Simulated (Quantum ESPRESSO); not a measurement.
# The (110) face of bcc Ba (4-atom slab): surface electronic structure

Aim: the bands that angle-resolved photoemission would see on the (110) face of bcc Ba (4-atom slab), and the vacuum level. Spin–orbit coupling is left out of the bands unless a step names it.

Program: Quantum ESPRESSO 7.5. Level of theory: DFT, PBEsol, plane waves, ultrasoft GBRV pseudopotentials, scalar-relativistic. Results are calculated unless marked as measured.

Report form: the programs' logs are mostly left out.

### Step 1. Starting point

The cell holds 4 atoms: 4 Ba. Cell: a = 4.341 Å, b = 7.089 Å, c = 26.634 Å, α = 90.0°, β = 90.0°, γ = 144.7°. It derives from Ba. How the cell was made: stoichiometric; both faces alike. Regions: L1, 1 atom (1 Ba); L2, 1 atom (1 Ba); L3, 1 atom (1 Ba); rest, 1 atom (1 Ba). Vacuum lies along c.

### Step 2. Relaxation

The cut or typed positions aren't at rest, and spectra shift with geometry, so the relaxation comes first. 2 atoms are held to stand for the bulk.

Input file relax.in:

```
&control
  calculation = 'relax'
  prefix = 'pes'
  outdir = './tmp'
  pseudo_dir = './pp'
  tprnfor = .true.
  nstep = 45
  forc_conv_thr = 0.00117
/
&system
  ibrav = 0
  nat = 4
  ntyp = 1
  ecutwfc = 40.0
  ecutrho = 200.0
  occupations = 'smearing'
  nbnd = 28
  smearing = 'fd'
  degauss = 0.00367
/
&electrons
  conv_thr = 2.4e-08
  mixing_beta = 0.3
  electron_maxstep = 120
  mixing_mode = 'local-TF'
/
&ions
/
ATOMIC_SPECIES
Ba 137.3270 ba_pbesol_v1.uspp.F.UPF
CELL_PARAMETERS angstrom
 4.341385349 0.000000000 0.000000000
 -5.788513799 4.093097360 0.000000000
 0.000000000 0.000000000 26.634178882
ATOMIC_POSITIONS crystal
Ba 0.000000000 0.000000000 0.699634067
Ba 0.000000000 0.500000000 0.566544689 0 0 0
Ba 0.000000000 0.000000000 0.433455311 0 0 0
Ba 0.000000000 0.500000000 0.300365933
K_POINTS automatic
12 12 1 0 0 0
```

Started as:

```bash
$ OMP_NUM_THREADS=1 mpirun -n 4 pw.x -nk 4 -in relax.in > relax.out
```

Elapsed: 19 min, on 4 MPI ranks of Intel Xeon 6975P-C (Granite Rapids), shared host; 76 min of CPU time.

Relaxation path:

| step | energy less that of the first step (eV) | largest force (eV/Å) |
| --- | --- | --- |
| 1 | 0.0000 | 0.1331 |
| 2 | -0.0007 | 0.1303 |
| 3 | -0.0015 | 0.1284 |
| 4 | -0.0026 | 0.1255 |
| 5 | -0.0043 | 0.1209 |
| 6 | -0.0067 | 0.1143 |
| 7 | -0.0100 | 0.1037 |
| 8 | -0.0144 | 0.0877 |
| 9 | -0.0196 | 0.0626 |
| 10 | -0.0240 | 0.0412 |
| 11 | -0.0247 | 0.0672 |

The atoms that moved most (Å):

```csv
atom,dx,dy,dz,length
Ba4,0.000,0.000,0.181,0.181
Ba1,0.000,0.000,-0.181,0.181
```

This step gave:

* free energy: -3818.1676 eV
* Fermi energy: 2.041 eV

The relaxation ends 6.2 meV an atom lower, with a reported largest force of 0.067 eV/Å.

### Step 3. Self-consistent run

The self-consistent run comes first.

Input file scf.in:

```
&control
  calculation = 'scf'
  prefix = 'pes'
  outdir = './tmp'
  pseudo_dir = './pp'
  tprnfor = .true.
/
&system
  ibrav = 0
  nat = 4
  ntyp = 1
  ecutwfc = 40.0
  ecutrho = 200.0
  occupations = 'smearing'
  nbnd = 34
  smearing = 'fd'
  degauss = 0.00367
/
&electrons
  conv_thr = 2.4e-08
  mixing_beta = 0.3
  electron_maxstep = 120
  mixing_mode = 'local-TF'
/
ATOMIC_SPECIES
Ba 137.3270 ba_pbesol_v1.uspp.F.UPF
CELL_PARAMETERS angstrom
 4.341385160 0.000000000 0.000000000
 -5.788512100 4.093097000 0.000000000
 0.000000000 0.000000000 26.634176570
ATOMIC_POSITIONS crystal
Ba 0.000000000 0.000000000 0.692849840
Ba 0.000000000 0.500000000 0.566544690
Ba 0.000000000 0.000000000 0.433455310
Ba 0.000000000 0.500000000 0.307150160
K_POINTS automatic
14 14 1 0 0 0
```

Started as:

```bash
$ OMP_NUM_THREADS=1 mpirun -n 4 pw.x -nk 4 -in scf.in > scf.out
```

The job ended after 4.3 min (4 MPI ranks).

Numbers from this step:

- free energy: -3818.1684 eV
- Fermi energy: 2.039 eV

### Step 4. Planar potential and vacuum level

pp.x writes the bare plus Hartree potential and average.x takes its planar mean, whose flat part in the vacuum is the vacuum level.

Input file pp.in:

```
&inputpp
  prefix = 'pes'
  outdir = './tmp'
  filplot = 'v.dat'
  plot_num = 11
/
```

Input file average.in:

```
1
v.dat
1.0
400
3
3.779
```

Started as:

```bash
$ OMP_NUM_THREADS=1 pp.x -in pp.in > pp.out
$ OMP_NUM_THREADS=1 average.x < average.in > average.out
```

It took 4.4 s on 1 MPI rank.

Numbers from this step:

```
work function, upper face : 2.440 eV
work function, lower face : 2.440 eV
```

From the Fermi level. The planar mean, electrostatic potential by z:

z (Å), planar mean, electrostatic potential (eV) and a bar from the least value:
```
      0.0       2.44 ##############################
      0.5       2.44 ##############################
      1.0       2.44 ##############################
      1.5       2.44 ##############################
      2.0       2.44 ##############################
      2.5       2.44 ##############################
      3.0       2.44 ##############################
      3.5       2.43 ##############################
      4.0       2.42 ##############################
      4.5       2.40 ##############################
      5.0       2.34 ##############################
      5.5       2.19 #############################
      6.0       1.86 ############################
      6.5       1.14 #########################
      7.0      -0.53 ####################
      7.5      -3.86 ########
      8.0      -5.94 
      8.5      -5.45 ##
      9.0      -2.36 #############
      9.5       0.65 ########################
     10.0       1.20 ##########################
     10.5      -0.65 ###################
     11.0      -4.26 ######
     11.5      -5.83 #
     12.0      -4.81 ####
     12.5      -1.32 #################
     13.0       1.13 #########################
     13.5       1.38 ##########################
     14.0      -0.41 ####################
     14.5      -4.04 #######
     15.0      -5.81 #
     15.5      -4.96 ####
     16.0      -1.57 ################
     16.5       0.96 #########################
     17.0       1.02 #########################
     17.5      -1.36 #################
     18.0      -4.88 ####
     18.5      -6.04 
     19.0      -4.70 #####
     19.5      -1.30 #################
     20.0       0.83 ########################
     20.5       1.72 ###########################
     21.0       2.13 #############################
     21.5       2.31 ##############################
     22.0       2.39 ##############################
     22.5       2.42 ##############################
     23.0       2.43 ##############################
     23.5       2.44 ##############################
     24.0       2.44 ##############################
     24.5       2.44 ##############################
     25.0       2.44 ##############################
     25.5       2.44 ##############################
     26.0       2.44 ##############################
     26.5       2.44 ##############################
```

### Step 5. Projected DOS and spectra

projwfc.x splits the states by atom and shell, which the spectra need, since each shell has its own cross section.

Input file projwfc.in:

```
&projwfc
  prefix = 'pes'
  outdir = './tmp'
  filpdos = 'pes'
  ngauss = 0
  degauss = 0.01102
  DeltaE = 0.05
  Emin = -27.96
  Emax = 14.04
/
```

Started as:

```bash
$ OMP_NUM_THREADS=1 mpirun -n 4 projwfc.x -in projwfc.in > projwfc.out
```

Wall time 3.8 s (4 MPI ranks).

Numbers from this step:

```
zero of energy                                 : Fermi level
share of occupied states in no projected shell : 5.00e-4 of the occupied states in the window
DOS at the Fermi level                         : 5.228 states/eV/cell
```

The DOS has structure finer than the step of the table below, so its rows give means over 1 eV, whole bins alone (the curve runs from -29.6 to 1.90 eV). Peaks (eV: height): total -28.7: 13.8, -14.4: 29.8, -13.9: 29.5, 0.6: 16.2; Ba 5d -0.3: 5.33, 0.6: 12.5; Ba 6p -28.7: 0.922, -13.8: 0.949, -0.3: 1.37, 0.5: 3.55; Ba 6s -28.7: 0.273, -0.8: 1.38; Ba 5p -14.4: 28.7, -13.9: 28.2.

Table of DOS by E, zero at the Fermi level; means over each step; values in states/eV/cell:

```
E (eV)   total    Ba 5d    Ba 6p    Ba 6s    Ba 5p   Ba 5s
   -29    7.90    0.108    0.504    0.132  0.00228    7.16
   -28  0.0848  0.00130  0.00523  0.00185        0  0.0763
   -27       0        0        0        0        0       0
   -26       0        0        0        0        0       0
   -25       0        0        0        0        0       0
   -24       0        0        0        0        0       0
   -23       0        0        0        0        0       0
   -22       0        0        0        0        0       0
   -21       0        0        0        0        0       0
   -20       0        0        0        0        0       0
   -19       0        0        0        0        0       0
   -18       0        0        0        0        0       0
   -17       0        0        0        0        0       0
   -16       0        0        0        0        0       0
   -15    1.74   0.0153   0.0411  0.00816     1.67       0
   -14    22.2    0.229    0.623    0.109     21.3       0
   -13  0.0520   2.7e-4  0.00227   1.0e-4   0.0493       0
   -12       0        0        0        0        0       0
   -11       0        0        0        0        0       0
   -10       0        0        0        0        0       0
    -9       0        0        0        0        0       0
    -8       0        0        0        0        0       0
    -7       0        0        0        0        0       0
    -6       0        0        0        0        0       0
    -5       0        0        0        0        0       0
    -4       0        0        0        0        0       0
    -3  0.0594   1.8e-4  0.00494   0.0542        0       0
    -2   0.974   0.0425    0.285    0.645        0       0
    -1    3.59     1.43     1.05     1.11        0       0
     0    7.36     5.39     1.44    0.479        0       0
     1    11.5     8.88     2.32    0.130        0       0
```

Simulated valence spectra by photon energy, shown to 13 eV, since a deeper line would dwarf them at some energies; the 100 % can be that line's tail at the edge; this run's widths, added to any smearing of the DOS itself: Gaussian 0.1 eV, Lorentzian 0.2 eV plus 0.03 an eV of depth. Table of intensity by binding energy, zero at the Fermi level; values in % of the maximum within 13 eV:

```
binding energy (eV)  21.2 eV  150 eV  1486.7 eV  5950 eV
                 -1     1.76    2.03       1.91     1.19
                  0     55.4    24.2       37.6     14.0
                  1     30.2    37.0       27.8     16.8
                  2     2.88    18.6       6.73     7.14
                  3    0.598    3.13       1.85     1.75
                  4    0.283    2.32       1.61     1.52
                  5    0.168    2.49       1.78     1.72
                  6    0.112    2.92       2.13     2.08
                  7   0.0796    3.59       2.68     2.63
                  8   0.0597    4.64       3.54     3.48
                  9   0.0464    6.34       4.97     4.87
                 10   0.0371    9.36       7.56     7.40
                 11   0.0303    15.5       13.0     12.8
                 12        -    31.7       28.1     27.6
```

Maxima picked by a test of local sharpness, so broad peaks and shoulders can be missing; peaks within 0.45 eV of a curve's cut are left out. Valence peaks, by row:

| photon energy (eV) | binding energy (eV) | height (% of the maximum within 13 eV) | main shell | its share (%) |
| --- | --- | --- | --- | --- |
| 21.2 | 0.2792 | 100 | Ba 5d | 98.3 |
| 150 | 29.13 | 877 | Ba 5s | 99.61 |
| 150 | 14.33 | 1199 | Ba 5p | 99.55 |
| 150 | 0.4292 | 49.94 | Ba 6s | 47.22 |
| 1487 | 29.03 | 232.5 | Ba 5s | 98.94 |
| 1487 | 14.18 | 857.8 | Ba 5p | 99.48 |
| 1487 | 0.2792 | 70.52 | Ba 5d | 89.1 |
| 5950 | 28.98 | 328.6 | Ba 5s | 99.4 |
| 5950 | 14.13 | 812.5 | Ba 5p | 99.64 |
| 5950 | 0.3292 | 27.7 | Ba 5d | 64.37 |

Window up to 1.9 eV. Shell moments, by row:

| element | shell | occupied states an atom | centre of occupied part (eV) | rms width of occupied part (eV) | centre up to the window's top (eV) | rms width up to the window's top (eV) |
| --- | --- | --- | --- | --- | --- | --- |
| Ba | 5s | 1.811 | -28.95 | 0.2357 | -28.95 | 0.2357 |
| Ba | 6s | 0.6083 | -3.326 | 6.794 | -2.83 | 6.536 |
| Ba | 5p | 5.745 | -14.11 | 0.306 | -14.11 | 0.306 |
| Ba | 6p | 0.783 | -8.238 | 10.54 | -3.355 | 8.505 |
| Ba | 5d | 1.044 | -2.009 | 5.469 | 0.294 | 2.89 |

Recipe: projected DOS times atomic cross section and asymmetry factor (linear light, 0° from the polarisation), occupied states only, Fermi edge at 300 K, a Lorentzian width of 0.2 eV growing by 0.03 eV per eV of binding energy, and a resolution of 0.1 eV. Each atom is damped by exp[−depth/(λ cos θ)], θ = 75° from the normal, λ from the universal curve. Curves are cut 10 eV under the photon energy, above any shell that the free atom's threshold puts out of reach, or at the lower edge of the window: 11.2 eV at 21.2 eV, 29.6 eV at 150 eV, 29.6 eV at 1486.7 eV and 29.6 eV at 5950 eV. Matrix elements of the solid and inelastic losses aren't modelled, nor non-dipole terms, which matter above 3 keV.

How the area divides among the shells (%):

```
shell  21.2 eV  150 eV  1486.7 eV  5950 eV
Ba 5s      0.0    42.2       20.8     28.8
Ba 6s      0.7     2.1        0.8      1.1
Ba 5p      0.0    54.5       74.1     68.6
Ba 6p      2.6     0.4        0.4      0.4
Ba 5d     96.7     0.9        3.9      1.1
```

At the Fermi level the DOS is 5.23 states/eV a cell, and on the broadened curves Ba 5d holds 77 % of the total there.

(Continued in part 2 of 2.)

[Logs are printed without paths, hosts, clocks, repeated set-up lines and the standing remarks that a program may print on its own settings, such as how far it seeks lower states.]

[Hosts, paths, dates, database ids (printed as entryN), source tags and the programs' standing remarks are cut or masked in the printed files.]

[Maps of the electrostatic potential energy from the unnamed code leave out the sawtooth potential of an applied field or a dipole correction, so their vacuum need not be flat; work functions include it.]
